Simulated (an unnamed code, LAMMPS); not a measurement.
## Glassy B2O3 (100 atoms) under strain

How stiff is glassy B2O3 (100 atoms), and how do its levels respond to strain?

Method: Kohn-Sham DFT, PBE, PAW (set soft_2), plane waves, in the unnamed code.

### Step 1. Set-up

The cell holds 100 atoms: 40 B and 60 O. Cell: a = 10.421 Å, b = 10.421 Å, c = 10.421 Å, α = 90.0°, β = 90.0°, γ = 90.0°. 100 atoms (40 B, 60 O) placed at random at 1.93 g/cm³, melted at 3000 K for 20 ps at fixed volume with the Buckingham and Coulomb pair potential of Guillot and Sator (Geochim. Cosmochim. Acta 71, 1249 (2007)) with the boron terms of Wang et al. (J. Non-Cryst. Solids 498, 294 (2018)). Quenched from 3000 K to 300 K at 100 K/ps and fixed volume, held 10 ps at zero pressure.

Limits known from the start: The quench rate of 100 K/ps is orders of magnitude faster than experiment, which tends to freeze in extra defects. The starting topology of bonds comes from the classical model, and needn't be the one that DFT or experiment would give. The Brillouin zone is sampled at Γ only.

### Step 2. Single point at the start

A single point comes first, to see the forces before anything moves.

input.yaml

```yaml
crystal:
  lattice:
    - [10.42109, 0.0, 0.0]
    - [0.0, 10.42109, 0.0]
    - [0.0, 0.0, 10.42109]
  atoms:
    - { symbol: B, position: [0.59662, 0.43243, 0.55905] }
    - { symbol: B, position: [0.42715, 0.39756, 0.74684] }
    - { symbol: B, position: [0.28226, 0.86615, 0.81363] }
    - { symbol: B, position: [0.27658, 0.59829, 0.79653] }
    - { symbol: B, position: [0.00058, 0.29422, 0.6669] }
    - { symbol: B, position: [0.3582, 0.8508, 0.1483] }
    - { symbol: B, position: [0.66294, 0.46516, 0.19362] }
    - { symbol: B, position: [0.82404, 0.32488, 0.49269] }
    - { symbol: B, position: [0.5105, 0.67154, 0.60443] }
    - { symbol: B, position: [0.93174, 0.06698, 0.23694] }
    - { symbol: B, position: [0.06455, 0.64865, 0.08961] }
    - { symbol: B, position: [0.55201, 0.74107, 0.86017] }
    - { symbol: B, position: [0.87694, 0.49078, 0.32399] }
    - { symbol: B, position: [0.24716, 0.23486, 0.61033] }
    - { symbol: B, position: [0.02658, 0.52601, 0.78725] }
    - { symbol: B, position: [0.77784, 0.84252, 0.0372] }
    - { symbol: B, position: [0.97196, 0.28265, 0.10933] }
    - { symbol: B, position: [0.48473, 0.63696, 0.08589] }
    - { symbol: B, position: [0.87266, 0.98686, 0.48054] }
    - { symbol: B, position: [0.84376, 0.70809, 0.45312] }
    - { symbol: B, position: [0.52188, 0.97143, 0.98012] }
    - { symbol: B, position: [0.12585, 0.05847, 0.89334] }
    - { symbol: B, position: [0.34008, 0.37997, 0.41579] }
    - { symbol: B, position: [0.2794, 0.75642, 0.48779] }
    - { symbol: B, position: [0.66079, 0.04064, 0.62684] }
    - { symbol: B, position: [0.41244, 0.03045, 0.6495] }
    - { symbol: B, position: [0.51415, 0.03252, 0.35011] }
    - { symbol: B, position: [0.26343, 0.1007, 0.33511] }
    - { symbol: B, position: [0.22317, 0.28781, 0.155] }
    - { symbol: B, position: [0.90673, 0.74248, 0.70997] }
    - { symbol: B, position: [0.79676, 0.35998, 0.93219] }
    - { symbol: B, position: [0.30118, 0.25661, 0.93199] }
    - { symbol: B, position: [0.69227, 0.84737, 0.28948] }
    - { symbol: B, position: [0.89587, 0.96568, 0.85598] }
    - { symbol: B, position: [0.6385, 0.16083, 0.86663] }
    - { symbol: B, position: [0.21108, 0.57697, 0.3039] }
    - { symbol: B, position: [0.56912, 0.28332, 0.32642] }
    - { symbol: B, position: [0.10789, 0.88349, 0.14907] }
    - { symbol: B, position: [0.83723, 0.5993, 0.97726] }
    - { symbol: B, position: [0.12085, 0.96282, 0.49852] }
    - { symbol: O, position: [0.13907, 0.60097, 0.1879] }
    - { symbol: O, position: [0.31158, 0.29562, 0.05743] }
    - { symbol: O, position: [0.89512, 0.37824, 0.39552] }
    - { symbol: O, position: [0.31854, 0.12434, 0.62446] }
    - { symbol: O, position: [0.78149, 0.49149, 0.92567] }
    - { symbol: O, position: [0.98795, 0.40645, 0.74055] }
    - { symbol: O, position: [0.56677, 0.86401, 0.90817] }
    - { symbol: O, position: [0.38176, 0.04097, 0.35119] }
    - { symbol: O, position: [0.9046, 0.60757, 0.38523] }
    - { symbol: O, position: [0.86766, 0.72471, 0.5813] }
    - { symbol: O, position: [0.57128, 0.55635, 0.15156] }
    - { symbol: O, position: [0.28504, 0.7347, 0.80178] }
    - { symbol: O, position: [0.06678, 0.78373, 0.07197] }
    - { symbol: O, position: [0.26522, 0.46164, 0.33577] }
    - { symbol: O, position: [0.12224, 0.24113, 0.65737] }
    - { symbol: O, position: [0.43248, 0.93617, 0.07446] }
    - { symbol: O, position: [0.55055, 0.09524, 0.94537] }
    - { symbol: O, position: [0.6301, 0.33955, 0.22056] }
    - { symbol: O, position: [0.67502, 0.09986, 0.74789] }
    - { symbol: O, position: [0.57657, 0.15272, 0.35675] }
    - { symbol: O, position: [0.78725, 0.49736, 0.22536] }
    - { symbol: O, position: [0.50548, 0.65, 0.9515] }
    - { symbol: O, position: [0.90335, 0.31728, 0.00052] }
    - { symbol: O, position: [0.58011, 0.91986, 0.32525] }
    - { symbol: O, position: [0.55718, 0.71995, 0.72624] }
    - { symbol: O, position: [0.52262, 0.37536, 0.65869] }
    - { symbol: O, position: [0.20686, 0.86039, 0.52806] }
    - { symbol: O, position: [0.6972, 0.36042, 0.50555] }
    - { symbol: O, position: [0.16514, 0.06217, 0.41784] }
    - { symbol: O, position: [0.89787, 0.86564, 0.76759] }
    - { symbol: O, position: [0.82006, 0.94709, 0.96751] }
    - { symbol: O, position: [0.99225, 0.05785, 0.86759] }
    - { symbol: O, position: [0.89483, 0.26365, 0.59012] }
    - { symbol: O, position: [0.87363, 0.02295, 0.35059] }
    - { symbol: O, position: [0.0235, 0.98693, 0.1791] }
    - { symbol: O, position: [0.24992, 0.20833, 0.25845] }
    - { symbol: O, position: [0.53355, 0.02528, 0.59302] }
    - { symbol: O, position: [0.39886, 0.72134, 0.14466] }
    [... 16 atom lines left out ...]
    - { symbol: O, position: [0.36523, 0.51739, 0.74369] }
    - { symbol: O, position: [0.15602, 0.54958, 0.8161] }
    - { symbol: O, position: [0.46478, 0.35479, 0.38186] }
    - { symbol: O, position: [0.73203, 0.84889, 0.16397] }
    - { symbol: O, position: [0.40055, 0.7227, 0.54704] }
    - { symbol: O, position: [0.9623, 0.5893, 0.03142] }
kpoints:
  mp_grid: { grid: [1, 1, 1] }
hamiltonian:
  xc: pbe
scf:
  occupations: { method: fixed }
output:
  forces: true
```

The run is started by

```bash
$ dft run input.yaml --threads 4 --pin off --max-ram 8192MiB --backend cpu --events-out ev --progress --plain --runs-dir out
```

Numbers of over 12 decimals in the logs are rounded to 6 here.

The program printed:

```text
Engine: dft, aarch64-unknown-linux-gnu
Pseudopotentials: kind: paw
Pseudopotential: B, paw, valence charge 3, recommended cutoff 420 eV (normal), B.paw
Pseudopotential: O, paw, valence charge 6, recommended cutoff 420 eV (normal), O.paw
[... 5 lines on functional and potentials left out ...]
Crystal: 100 atoms, lattice volume = 1131.721 Å³
Basis set: ecut = 420 eV, 22119 PW (Γ), exchange–correlation on 144×144×144 points (8 copies of the dense FFT grid, shifted against one another)
Bands: 340, of which v1, the nominal top of the filled ones, is band 240 counted from 1 (239 counted from 0)
Symmetry: 1 space group operations
Space group: P1 (ITA 1), of the structure as read, at distance tolerance 1.0e-4 Å
k-points: 1
[... 5 lines on functional and potentials left out ...]
Initial density: superposition of atomic densities (neutral atoms: chi_scale 0, normalization atom), corrected by the library's trained network
Initial wavefunctions: pseudopotential atomic-orbital guess
Functional: x = pbe(κ = 0.804, μ = 0.219515), c = pbe(β = 0.066725)
SCF iter   1: F=—  HF=-40353.122316 eV  |F-HF|=—  |Δ(HF+E_count)|=         —  Δρ=4.17e-3  dr2=1.56e-1  ethr=1.77e-3  ⟨swp⟩=5.0  Hψ=1083  notcnv=0  defer=96
preconditioner: auto → Resta (q_TF=auto, 2.365 Å⁻¹)  ε∞=3.1  [insulator: Δε(μ)=4.636 eV  Ē_g=16.795 eV  n_scr=250 (ndim 8)  ℏωp=24.2 eV  f_vac=0.163  ε∞_Penn≈3.1]
SCF iter   2: F=—  HF=-40353.128234 eV  |F-HF|=—  |Δ(HF+E_count)|=   5.92e-3  Δρ=1.96e-3  dr2=2.48e-2  ethr=3.25e-5  ⟨swp⟩=3.0  Hψ=514  notcnv=0  defer=98
SCF iter   3: F=—  HF=-40353.137573 eV  |F-HF|=—  |Δ(HF+E_count)|=   9.34e-3  Δρ=7.47e-4  dr2=5.84e-3  ethr=5.16e-6  ⟨swp⟩=3.0  Hψ=428  notcnv=0  defer=70
automatic band count: iteration 3 solves 312 bands in place of 340: the levels show a gap, and the empty bands left out lie too high to hold charge; the band table lists the bands solved (type scf.n_extra_bands for more)
SCF iter   4: F=—  HF=-40353.138678 eV  |F-HF|=—  |Δ(HF+E_count)|=   1.11e-3  Δρ=1.83e-4  dr2=3.59e-4  ethr=1.22e-6  ⟨swp⟩=2.0  Hψ=418  notcnv=0  defer=70
SCF iter   5: F=—  HF=-40353.138773 eV  |F-HF|=—  |Δ(HF+E_count)|=   9.50e-5  Δρ=8.43e-5  dr2=6.04e-5  ethr=7.48e-8  ⟨swp⟩=2.0  Hψ=470  notcnv=0  defer=70
SCF iter   6: F=—  HF=-40353.140467 eV  |F-HF|=—  |Δ(HF+E_count)|=   1.69e-3  Δρ=2.57e-5  dr2=6.15e-6  ethr=1.26e-8  ⟨swp⟩=2.0  Hψ=494  notcnv=0  defer=70
SCF iter   7: F=—  HF=-40353.140471 eV  |F-HF|=—  |Δ(HF+E_count)|=   4.19e-6  Δρ=1.09e-5  dr2=1.10e-6  ethr=1.28e-9  ⟨swp⟩=2.0  Hψ=469  notcnv=0  defer=70
SCF iter   8: F=—  HF=-40353.140472 eV  |F-HF|=—  |Δ(HF+E_count)|=   2.38e-7  Δρ=3.40e-6  dr2=1.10e-7  ethr=2.28e-10  ⟨swp⟩=2.0  Hψ=483  notcnv=0  defer=70
SCF iter   9: F=-40353.140472 eV  HF=-40353.140472 eV  |F-HF|=7.23e-9  |Δ(HF+E_count)|=   8.65e-8  Δρ=9.22e-7  dr2=1.02e-8  ethr=2.08e-11  ⟨swp⟩=3.0  Hψ=796  notcnv=0
SCF 1 converged in 9 iterations: F = -40353.140472 eV  dr2 = 1.02e-8
  greatest PAW one-centre occupation: 0.861 electrons in one spin orbital (limit 2), on the O atom at site 41 (counted from 0), in its partial waves of l = 0
SCF converged after 9 iterations
Free energy (F): -40353.140472 eV
Harris-Foulkes:  -40353.140472 eV  (|F-HF|=7.23e-9)
Internal energy: -40353.140472 eV  (E = F + TS)
E sigma→0 (E₀):  -40353.140472 eV
Fermi energy:    1.680715 eV
--- Per-component energies (eV) ---
  E_band       = -2940.622293
  E_kinetic    = 12418.886151
  E_local      = -33073.746550  (includes V_loc(G=0)·N_el)
  E_nonlocal   = 3346.308459
  E_hartree    = 11865.871940
  E_xc         = -5619.340078
  E_vxc        = -7050.085736  (∫ρ·V_xc dr)
  E_paw        = -12683.333903  (= ΣΔE_a)
  E_vpaw       = -2313.884891  (= ΣTr[D̂ρ^β])
  E_aug_tail   = 0.153825  (compensation charges beyond the density's cutoff)
  E_ewald      = -16607.940316
  E_smearing   = -0.000000  (= −TS)
  E_closure    = -0.000000  (closes the sum)
  Σ components = -40353.140472   (vs F -40353.140472, Δ=0.00e0)
--- Forces (eV/Å), atoms counted from 1 ---
  atom   1  B     -0.42144566     1.66300833     2.08537952
  atom   2  B     -1.46276088     0.78632803     0.09104426
  atom   3  B     -0.64802000     1.91082282    -1.41585830
  atom   4  B     -1.41309176     1.30909884    -0.78971515
  atom   5  B      0.92967515     1.73695975    -1.04655919
  atom   6  B     -0.14286568    -0.67569803    -2.46297620
  atom   7  B     -1.06762852     0.51858177     0.61953109
  atom   8  B      1.58683305     1.44624804     1.27493959
  atom   9  B     -0.46112612    -0.29996827     1.54155948
  atom  10  B      1.29197127     0.50483040     0.53366305
  atom  11  B     -1.23225938     1.91633275     1.36727775
  atom  12  B     -1.80716954    -0.12535485     0.04802633
  atom  13  B     -2.76389063     0.98139370     2.05531753
  atom  14  B     -0.43249201    -0.67016879    -0.98459601
[...]
atom  99  O     -0.58668395     0.37515080    -0.59926243
  atom 100  O      0.35313057    -1.16053401     0.00612134
  max |Σ_I F_I| component: 1.75e-5 eV/Å
```

It took 12 s on 4 threads of Arm Neoverse V1, shared host; peak memory 1.2 GiB.

Reading the cycles: dr2 is the Hartree energy of the density residual (eV), the measure of convergence; HF is the Harris–Foulkes estimate of the energy, which meets the free energy F at convergence.

The r.m.s. force at the start is 0.90 eV/Å.

[end of part 1 of 5]

[Logs are printed without paths, hosts, clocks, repeated set-up lines and the standing remarks that a program may print on its own settings, such as how far it seeks lower states.]

[Hosts, paths, dates, database ids (printed as entryN), source tags and the programs' standing remarks are cut or masked in the printed files.]
